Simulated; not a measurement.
**TaC (Fm-3m): zone-centre modes under pressure**

Aim: how do the optical modes of TaC (Fm-3m) move with volume?

Main program and level: unnamed code; DFT PBEsol, scalar-relativistic, plane waves, PAW; PAW set soft_1.

The database entry behind the starting cell differs from later determinations by our own check (0.1 to 0.3 % short, probably kX units), so it need not match the best structure at ambient conditions.

## 1. The starting structure

It takes space group Fm-3m (No. 225, cubic). Conventional cell: a = 4.446 Å, b = 4.446 Å, c = 4.446 Å, α = 90.00°, β = 90.00°, γ = 90.00°. C has 6 Ta at 2.22 Å nearest. Nearest to Ta lie 6 C at 2.22 Å. Farther neighbours are not listed.

As a file:

```cif
data_structure
_symmetry_space_group_name_H-M 'Fm-3m'
_symmetry_Int_Tables_number 225
_cell_length_a 4.4460
_cell_length_b 4.4460
_cell_length_c 4.4460
_cell_angle_alpha 90.000
_cell_angle_beta 90.000
_cell_angle_gamma 90.000
_cell_volume 87.88
loop_
_atom_site_label
_atom_site_type_symbol
_atom_site_symmetry_multiplicity
_atom_site_Wyckoff_symbol
_atom_site_fract_x
_atom_site_fract_y
_atom_site_fract_z
_atom_site_occupancy
C1 C 4 b 0.50000 0.00000 0.00000 1
Ta1 Ta 4 a 0.00000 0.00000 0.00000 1
```

## 2. Relaxation

The cell and atoms are relaxed, since residual forces and stress would shift the frequencies.

File input.yaml:

```yaml
crystal:
  lattice:
    - [0.0, 2.223, 2.223]
    - [2.223, 0.0, 2.223]
    - [2.223, 2.223, 0.0]
  atoms:
    - { symbol: C, position: [0.5, 0.5, 0.5] }
    - { symbol: Ta, position: [0.0, 0.0, 0.0] }
kpoints:
  mp_grid: { grid: [16, 16, 16] }
hamiltonian:
  xc: pbesol
  pseudopotentials: { kind: paw, paw: { folder: soft_1 }, xc_functional: pbe }
scf:
  occupations: { method: gaussian, width: 0.1 }
output:
  forces: true
  stress: true
  eigenvalues: true
relax:
  adjacent_minimum: "off"
  f_tol: 0.005
  max_steps: 80
  cell: { stress_tol: 0.05 }
```

On the command line:

```sh
> dft run input.yaml --threads 4 --pin off --max-ram 10240MiB --backend cpu --events-out ev --progress --plain --runs-dir out
```

Numbers of over 12 decimals in the logs are rounded to 6 here.

Log:

```text
Engine: dft, x86_64-unknown-linux-gnu
Pseudopotentials: kind: paw
Pseudopotential: C, paw, valence charge 4, recommended cutoff 420 eV (normal), soft_1/C.paw
Pseudopotential: Ta, paw, valence charge 13, recommended cutoff 420 eV (normal), soft_1/Ta.paw
Functional definition: PBEsol
  exchange = pbesol_x
  correlation = pbesol_c
Crystal: 2 atoms, lattice volume = 21.971 Å³
Basis set: ecut = 420 eV, 411 PW (Γ), exchange–correlation on 48×48×48 points (8 copies of the dense FFT grid, shifted against one another)
Bands: 13, of which v1, the nominal top of the filled ones, is band 9 counted from 1 (8 counted from 0)
Symmetry: 48 space group operations
Space group: Fm-3m (ITA 225), of the structure as read, at distance tolerance 2.8e-5 Å
k-points: 145 of 4096
Non-local potential: C, projectors of the file, l = 0: 2, l = 1: 2, l = 2: 1
Non-local potential: Ta, projectors of the file, l = 0: 3, l = 1: 2, l = 2: 2, l = 3: 1
PAW form: soft (Blöchl's): semilocal exchange-correlation on the pseudo side does not see the compensation charge
PAW frozen core: C, regenerated for the run's functional, and the local potential with it (the file was generated under x = pbe(κ = 0.804, μ = 0.219515), c = pbe(β = 0.066725))
PAW frozen core: Ta, regenerated for the run's functional, and the local potential with it (the file was generated under x = pbe(κ = 0.804, μ = 0.219515), c = pbe(β = 0.066725))
PAW one-centre angular grid: C, 110 points (default); XC on 64 Gauss nodes
PAW one-centre angular grid: Ta, 590 points (default); XC on 64 Gauss nodes
Initial density: superposition of atomic densities (chi_scale 0.1, normalization cell, long waves kept (reshape's long-wave potential 0.00 eV rms))
Initial wavefunctions: pseudopotential atomic-orbital guess
Functional: x = pbesol(κ = 0.804, μ = 0.123457), c = pbesol(β = 0.046)
SCF iter   1: F=—  HF=-10056.303266 eV  |F-HF|=—  |Δ(HF+E_count)|=         —  Δρ=1.03e-1  dr2=3.28e0  ethr=3.10e-3  ⟨swp⟩=5.0  Hψ=8966  notcnv=0
preconditioner: auto → none  [metal: Δε(μ)=0.030 eV  Ē_g=11.084 eV  σ=0.100 eV  W_gap=0.17  n_scr=8 (ndim 8)  ℏωp=23.8 eV  f_vac=0.000  D(μ)=0.80/eV (n_scr^D=8)  sad-step TF]
SCF iter   2: F=—  HF=-10055.886629 eV  |F-HF|=—  |Δ(HF+E_count)|=   4.17e-1  Δρ=7.19e-2  dr2=1.62e0  ethr=3.10e-3  ⟨swp⟩=1.9  Hψ=3378  notcnv=0  defer=49
SCF iter   3: F=—  HF=-10055.465960 eV  |F-HF|=—  |Δ(HF+E_count)|=   4.21e-1  Δρ=7.43e-3  dr2=1.41e-2  ethr=3.10e-3  ⟨swp⟩=2.1  Hψ=3092  notcnv=0  defer=49
SCF iter   4: F=—  HF=-10055.463769 eV  |F-HF|=—  |Δ(HF+E_count)|=   2.19e-3  Δρ=6.74e-4  dr2=3.10e-5  ethr=8.30e-5  ⟨swp⟩=1.1  Hψ=3035  notcnv=0  defer=51
SCF iter   5: F=—  HF=-10055.463854 eV  |F-HF|=—  |Δ(HF+E_count)|=   8.56e-5  Δρ=1.28e-4  dr2=2.35e-6  ethr=1.82e-7  ⟨swp⟩=2.0  Hψ=2968  notcnv=0  defer=51
SCF iter   6: F=—  HF=-10055.463853 eV  |F-HF|=—  |Δ(HF+E_count)|=   8.65e-7  Δρ=5.28e-5  dr2=4.52e-7  ethr=1.38e-8  ⟨swp⟩=2.0  Hψ=3079  notcnv=0  defer=51
SCF iter   7: F=-10055.463853 eV  HF=-10055.463853 eV  |F-HF|=3.72e-8  |Δ(HF+E_count)|=   1.90e-7  Δρ=1.69e-5  dr2=4.86e-8  ethr=5.88e-10  ⟨swp⟩=6.2  Hψ=7970  notcnv=0
SCF 1 converged in 7 iterations: F = -10055.463853 eV  dr2 = 4.86e-8
  greatest PAW one-centre occupation: 0.999 electrons in one spin orbital (limit 2), on the Ta atom at site 1 (counted from 0), in its partial waves of l = 0
relax step   1: F+E_penalty+E_count = -10055.46385325 eV  Δ(F+E_penalty+E_count) = +0.000e0 eV  max|allowed force component| = 6.442e-30 eV/Å  Δτ_max = 0.0000 Å  P = -1.475 GPa  Ω = 21.971 Å³  (7 SCF iters, dr2 threshold 1.00e-7 eV, accepted)
Crystal: 2 atoms, lattice volume = 21.822 Å³
Initial density: handed on by an earlier stage of this run
Initial wavefunctions: those handed on with the density
iter 1 solved again at ethr=2.72e-6 eV; its pass at ethr=3.10e-3 eV (dr2=4.63e-4 eV) is discarded
SCF iter   1: F=—  HF=-10055.464436 eV  |F-HF|=—  |Δ(HF+E_count)|=         —  Δρ=1.30e-3  dr2=4.50e-4  ethr=2.72e-6  ⟨swp⟩=1.0  Hψ=10163  notcnv=0
preconditioner: auto → none  [metal: Δε(μ)=0.055 eV  Ē_g=10.438 eV  σ=0.100 eV  W_gap=0.30  n_scr=8 (ndim 8)  ℏωp=23.8 eV  f_vac=0.000  D(μ)=0.31/eV (n_scr^D=0)]
SCF iter   2: F=—  HF=-10055.464328 eV  |F-HF|=—  |Δ(HF+E_count)|=   1.08e-4  Δρ=4.30e-4  dr2=5.31e-5  ethr=2.65e-6  ⟨swp⟩=1.9  Hψ=2196  notcnv=0
SCF iter   3: F=—  HF=-10055.464316 eV  |F-HF|=—  |Δ(HF+E_count)|=   1.23e-5  Δρ=5.52e-5  dr2=5.07e-7  ethr=3.12e-7  ⟨swp⟩=2.0  Hψ=2277  notcnv=0
iter 4 did not close the SCF: its close was put off for the readings that it lacked (scf_convergence_deferred on its scf_iter line)
SCF iter   4: F=-10055.464316 eV  HF=-10055.464316 eV  |F-HF|=1.44e-9  |Δ(HF+E_count)|=   9.00e-8  Δρ=7.44e-6  dr2=7.01e-9  ethr=2.98e-9  ⟨swp⟩=2.1  Hψ=2378  notcnv=0
iter 5 did not close the SCF: its close was put off for the readings that it lacked (scf_convergence_deferred on its scf_iter line)
SCF iter   5: F=-10055.464316 eV  HF=-10055.464316 eV  |F-HF|=3.64e-12  |Δ(HF+E_count)|=  7.09e-10  Δρ=6.66e-7  dr2=3.47e-11  ethr=4.12e-11  ⟨swp⟩=2.4  Hψ=2869  notcnv=0
SCF iter   6: F=-10055.464316 eV  HF=-10055.464316 eV  |F-HF|=0.00e0  |Δ(HF+E_count)|=  1.27e-11  Δρ=7.21e-8  dr2=1.43e-12  ethr=1.00e-12  ⟨swp⟩=1.0  Hψ=4508  notcnv=0
SCF 2 converged in 6 iterations: F = -10055.464316 eV  dr2 = 1.43e-12
relax step   2: F+E_penalty+E_count = -10055.46431570 eV  Δ(F+E_penalty+E_count) = -4.624e-4 eV  max|allowed force component| = 1.775e-30 eV/Å  Δτ_max = 0.0000 Å  P = +0.868 GPa  Ω = 21.822 Å³  energy of the carried Pulay correction = +1.751e-4 eV  (6 SCF iters, dr2 threshold 2.00e-7 eV, accepted)
Crystal: 2 atoms, lattice volume = 21.877 Å³
iter 1 solved again at ethr=3.71e-7 eV; its pass at ethr=3.10e-3 eV (dr2=6.31e-5 eV) is discarded
SCF iter   1: F=—  HF=-10055.464415 eV  |F-HF|=—  |Δ(HF+E_count)|=         —  Δρ=4.78e-4  dr2=6.14e-5  ethr=3.71e-7  ⟨swp⟩=1.0  Hψ=10156  notcnv=0
preconditioner: auto → none  [metal: Δε(μ)=0.055 eV  Ē_g=10.408 eV  σ=0.100 eV  W_gap=0.30  n_scr=8 (ndim 8)  ℏωp=23.8 eV  f_vac=0.000  D(μ)=0.32/eV (n_scr^D=0)]
SCF iter   2: F=—  HF=-10055.464400 eV  |F-HF|=—  |Δ(HF+E_count)|=   1.48e-5  Δρ=1.59e-4  dr2=7.26e-6  ethr=3.61e-7  ⟨swp⟩=1.9  Hψ=2189  notcnv=0
iter 3 did not close the SCF: its close was put off for the readings that it lacked (scf_convergence_deferred on its scf_iter line)
SCF iter   3: F=-10055.464398 eV  HF=-10055.464398 eV  |F-HF|=3.29e-8  |Δ(HF+E_count)|=   1.89e-6  Δρ=2.03e-5  dr2=6.92e-8  ethr=4.27e-8  ⟨swp⟩=2.0  Hψ=2271  notcnv=0
iter 4 did not close the SCF: its close was put off for the readings that it lacked (scf_convergence_deferred on its scf_iter line)
SCF iter   4: F=-10055.464398 eV  HF=-10055.464398 eV  |F-HF|=1.80e-10  |Δ(HF+E_count)|=   1.21e-8  Δρ=2.72e-6  dr2=9.23e-10  ethr=4.07e-10  ⟨swp⟩=2.2  Hψ=2422  notcnv=0
iter 5 did not close the SCF: its close was put off for the readings that it lacked (scf_convergence_deferred on its scf_iter line)
SCF iter   5: F=-10055.464398 eV  HF=-10055.464398 eV  |F-HF|=3.64e-12  |Δ(HF+E_count)|=  1.73e-10  Δρ=2.39e-7  dr2=4.30e-12  ethr=5.43e-12  ⟨swp⟩=2.5  Hψ=2904  notcnv=0
SCF iter   6: F=-10055.464398 eV  HF=-10055.464398 eV  |F-HF|=0.00e0  |Δ(HF+E_count)|=  1.82e-12  Δρ=2.40e-8  dr2=1.64e-13  ethr=1.00e-12  ⟨swp⟩=1.0  Hψ=4350  notcnv=0
SCF 3 converged in 6 iterations: F = -10055.464398 eV  dr2 = 1.64e-13
relax step   3: F+E_penalty+E_count = -10055.46439831 eV  Δ(F+E_penalty+E_count) = -8.261e-5 eV  max|allowed force component| = 2.531e-30 eV/Å  Δτ_max = 0.0000 Å  P = -0.005 GPa  Ω = 21.877 Å³  energy of the carried Pulay correction = +1.104e-4 eV  (6 SCF iters, dr2 threshold 2.00e-7 eV, accepted)
Initial wavefunctions: pseudopotential atomic-orbital guess (no wavefunctions were taken with the density)
iter 1 solved again at ethr=4.14e-8 eV; its pass at ethr=3.10e-3 eV (dr2=7.04e-6 eV) is discarded
SCF iter   1: F=—  HF=-10055.464296 eV  |F-HF|=—  |Δ(HF+E_count)|=         —  Δρ=1.24e-5  dr2=5.06e-9  ethr=4.14e-8  ⟨swp⟩=3.0  Hψ=14323  notcnv=0
preconditioner: auto → none  [metal: Δε(μ)=0.055 eV  Ē_g=10.410 eV  σ=0.100 eV  W_gap=0.30  n_scr=8 (ndim 8)  ℏωp=23.8 eV  f_vac=0.000  D(μ)=0.32/eV (n_scr^D=0)]
SCF iter   2: F=—  HF=-10055.464295 eV  |F-HF|=—  |Δ(HF+E_count)|=   4.99e-7  Δρ=6.05e-6  dr2=9.41e-10  ethr=2.98e-11  ⟨swp⟩=2.1  Hψ=3020  notcnv=0
iter 3 did not close the SCF: its close was put off for the readings that it lacked (scf_convergence_deferred on its scf_iter line)
SCF iter   3: F=-10055.464295 eV  HF=-10055.464295 eV  |F-HF|=1.64e-11  |Δ(HF+E_count)|=   1.31e-9  Δρ=6.01e-7  dr2=9.95e-12  ethr=5.53e-12  ⟨swp⟩=2.2  Hψ=3146  notcnv=0
iter 4 did not close the SCF: its close was put off for the readings that it lacked (scf_convergence_deferred on its scf_iter line)
SCF iter   4: F=-10055.464295 eV  HF=-10055.464295 eV  |F-HF|=0.00e0  |Δ(HF+E_count)|=  1.46e-11  Δρ=4.25e-8  dr2=1.57e-13  ethr=1.00e-12  ⟨swp⟩=1.0  Hψ=1885  notcnv=0
iter 5 did not close the SCF: its close was put off for the readings that it lacked (scf_convergence_deferred on its scf_iter line)
SCF iter   5: F=-10055.464295 eV  HF=-10055.464295 eV  |F-HF|=1.82e-12  |Δ(HF+E_count)|=  3.64e-12  Δρ=4.26e-9  dr2=3.93e-15  ethr=1.00e-12  ⟨swp⟩=1.0  Hψ=1885  notcnv=0
iter 6 did not close the SCF: its close was put off for the readings that it lacked (scf_convergence_deferred on its scf_iter line)
SCF iter   6: F=-10055.464295 eV  HF=-10055.464295 eV  |F-HF|=7.28e-12  |Δ(HF+E_count)|=  9.09e-12  Δρ=8.85e-10  dr2=1.37e-16  ethr=1.00e-12  ⟨swp⟩=1.0  Hψ=1885  notcnv=0
SCF iter   7: F=-10055.464295 eV  HF=-10055.464295 eV  |F-HF|=3.64e-12  |Δ(HF+E_count)|=  5.46e-12  Δρ=1.49e-10  dr2=2.73e-18  ethr=1.00e-12  ⟨swp⟩=2.0  Hψ=4795  notcnv=0
SCF 4 converged in 7 iterations: F = -10055.464295 eV  dr2 = 2.73e-18
relax step   4: F+E_penalty+E_count = -10055.46429549 eV  Δ(F+E_penalty+E_count) = +1.028e-4 eV  max|allowed force component| = 2.827e-30 eV/Å  Δτ_max = 0.0000 Å  P = -0.011 GPa  Ω = 21.877 Å³  stress off target by 1.13e-2 GPa  SCF on the basis re-selected at this cell (its energy is not comparable with the rows above)  (7 SCF iters)
basis re-selected at this cell: Δ(F+E_penalty+E_count) = +1.028e-4 eV, ΔP = -0.006 GPa vs the last step (what re-selecting the basis moved, of the pressure what is left beyond the Pulay correction that the steps carried, after the strain that the cell walked since its last selection, with what the two solves' SCF thresholds leave and, on support functions, any second-order correction that the steps lacked; it is no m [...]
SCF converged after 7 iterations
Free energy (F): -10055.464295 eV
Harris-Foulkes:  -10055.464295 eV  (|F-HF|=3.64e-12)
Internal energy: -10055.462720 eV  (E = F + TS)
E sigma→0 (E₀):  -10055.463508 eV
Entropy (-TS):   -0.001576 eV (-0.788 meV/atom)
Fermi energy:    19.951622 eV
--- Per-component energies (eV) ---
  E_band       = -64.278649
  E_kinetic    = 480.740794
  E_local      = -541.347325  (includes V_loc(G=0)·N_el)
  E_nonlocal   = 15.019356
  E_hartree    = 193.706393
  E_xc         = -367.062003
  E_vxc        = -293.306421  (∫ρ·V_xc dr)
  E_paw        = -8277.433900  (= ΣΔE_a)
  E_vpaw       = -112.797958  (= ΣTr[D̂ρ^β])
  E_aug_tail   = 0.000120  (compensation charges beyond the density's cutoff)
  E_ewald      = -1559.320967
  E_core_change = 0.234813  (= ΣΔE_core)
  E_smearing   = -0.001576  (= −TS)
  E_closure    = 0.000000  (closes the sum)
  Σ components = -10055.464295   (vs F -10055.464295, Δ=0.00e0)
--- Forces (eV/Å), atoms counted from 1 ---
  atom   1  C      0.00000000    -0.00000000    -0.00000000
  atom   2  Ta    -0.00000000     0.00000000    -0.00000000
  max |Σ_I F_I| component: 3.91e-30 eV/Å
--- Stress (GPa, compression-positive) ---
       -0.011328      -0.000000      -0.000000
       -0.000000      -0.011328      -0.000000
       -0.000000      -0.000000      -0.011328
  P = ⅓ Tr σ = -0.0113 GPa (-0.113 kbar)
--- Band table (eV; the first three rows and the last of 145) ---
  k-point 0: bands = [... 5 lower, 18.6158, 18.6158, 18.6158, 19.5101, 19.5101, 19.5101, 20.6507, 20.6507]
  k-point 1: bands = [... 5 lower, 18.0188, 18.3690, 18.3690, 19.1297, 19.1297, 19.8702, 21.5003, 21.5003]
  k-point 2: bands = [... 5 lower, 16.9850, 17.4988, 17.4988, 19.2950, 19.2950, 20.2880, 22.8624, 22.8624]
  k-point 144: bands = [... 5 lower, 14.6464, 14.9655, 14.9655, 21.6202, 21.6202, 24.1804, 25.0280, 26.5292]
--- Relaxed structure (3 steps of the walk, 3 accepted, 1 SCFs on fresh bases) ---
  F+E_penalty+E_count = -10055.46429549 eV   max|allowed force component| = 2.827e-30 eV/Å   (the final SCF, on the basis selected at the relaxed cell)
  cell:  # Å, volume = 21.8771 Å³
    - [0, 2.219831, 2.219831]
    - [2.219831, 0, 2.219831]
    - [2.219831, 2.219831, 0]
  atoms:
    - { symbol: C, position: [0.5, 0.5, 0.5] }
    - { symbol: Ta, position: [0, 0, 0] }
```

It took 5.2 s on 4 threads of Intel Xeon at 2.70GHz, shared host; peak memory 0.39 GiB; 16 s of CPU time.

The steps of the relaxation:

```
step  energy less that of the first step (eV)  largest force component (eV/Å)  pressure (GPa)  volume (Å³)
   1                                   0.0000                          0.0000           -1.48        21.97
   2                                  -0.0005                          0.0000            0.87        21.82
   3                                  -0.0005                          0.0000           -0.01        21.88
  4*                                  -0.0004                          0.0000           -0.01        21.88
```

Relaxation steps marked * repeat the geometry before them on a plane-wave basis chosen anew for their cell, so energy and pressure can jump there.

The run keeps the 48 symmetry operations that it works with, so distortions that break them were not tested.

```
conventional cell, symmetrised  before  after  change
                         a (Å)   4.446  4.440  -0.1 %
                         b (Å)   4.446  4.440  -0.1 %
                         c (Å)   4.446  4.440  -0.1 %
              volume (Å³/atom)   10.99  10.94  -0.4 %
```

Final coordinates:

```
C Ta
1.0
     0.00000    2.21983    2.21983
     2.21983    0.00000    2.21983
     2.21983    2.21983    0.00000
C Ta
1 1
Direct
  0.50000 0.50000 0.50000
  0.00000 0.00000 0.00000
```

Numbers from this step:

```
pressure          : -0.01133 GPa
volume per atom   : 10.94 Å³
gap on the k-mesh : 0 eV
```

In this step the volume went from 10.99 to 10.94 Å³/atom.

## 3. Tight relaxation

Phonons need small forces and stress, so the relaxation is finished with tight tolerances on 16×16×16 k points.

input.yaml, the sections that differ from step 2:

```yaml
crystal:
  lattice:
    - [0.0, 2.2198309295, 2.2198309295]
    - [2.2198309295, 0.0, 2.2198309295]
    - [2.2198309295, 2.2198309295, 0.0]
  atoms:
    - { symbol: C, position: [0.5, 0.5, 0.5] }
    - { symbol: Ta, position: [0.0, 0.0, 0.0] }
scf:
  occupations: { method: methfessel_paxton, width: 0.2 }
relax:
  adjacent_minimum: "off"
  f_tol: 0.001
  max_steps: 60
  cell: { stress_tol: 0.01 }
# kpoints, hamiltonian, output: as in step 2
```

Log:

```text
[...]
Crystal: 2 atoms, lattice volume = 21.877 Å³
Basis set: ecut = 420 eV, 411 PW (Γ), exchange–correlation on 48×48×48 points (8 copies of the dense FFT grid, shifted against one another)
Bands: 13, of which v1, the nominal top of the filled ones, is band 9 counted from 1 (8 counted from 0)
Symmetry: 48 space group operations
[...]
k-points: 145 of 4096
[...]
k-point 144: bands = [... 5 lower, 14.6482, 14.9674, 14.9674, 21.6224, 21.6224, 24.1827, 25.0306, 26.5321]
--- Relaxed structure (3 steps of the walk, 3 accepted, 1 SCFs on fresh bases) ---
[...]
cell:  # Å, volume = 21.8750 Å³
    - [0, 2.219761, 2.219761]
    - [2.219761, 0, 2.219761]
    - [2.219761, 2.219761, 0]
  atoms:
    - { symbol: C, position: [0.5, 0.5, 0.5] }
    - { symbol: Ta, position: [0, 0, 0] }
[key lines of the parts left out:]
SCF converged after 3 iterations
Free energy (F): -10055.462641 eV
Fermi energy:    19.955783 eV
P = ⅓ Tr σ = 0.0001 GPa (0.001 kbar)
```

The job ended after 4.1 s (4 threads; peak memory 0.39 GiB).

Little changed from the start: no atom moved by 0.005 Å and no cell edge by 0.1 %.

Numbers from this step:

```yaml
pressure: 1.04e-4 GPa
```

The forces vanish by symmetry and the pressure is 0.000 GPa, within the tolerances set. The cell now holds 10.94 Å³/atom.

[end of part 1 of 2]

[Logs are printed without paths, hosts, clocks, repeated set-up lines and the standing remarks that a program may print on its own settings, such as how far it seeks lower states.]

[Hosts, paths, dates, database ids (printed as entryN), source tags and the programs' standing remarks are cut or masked in the printed files.]
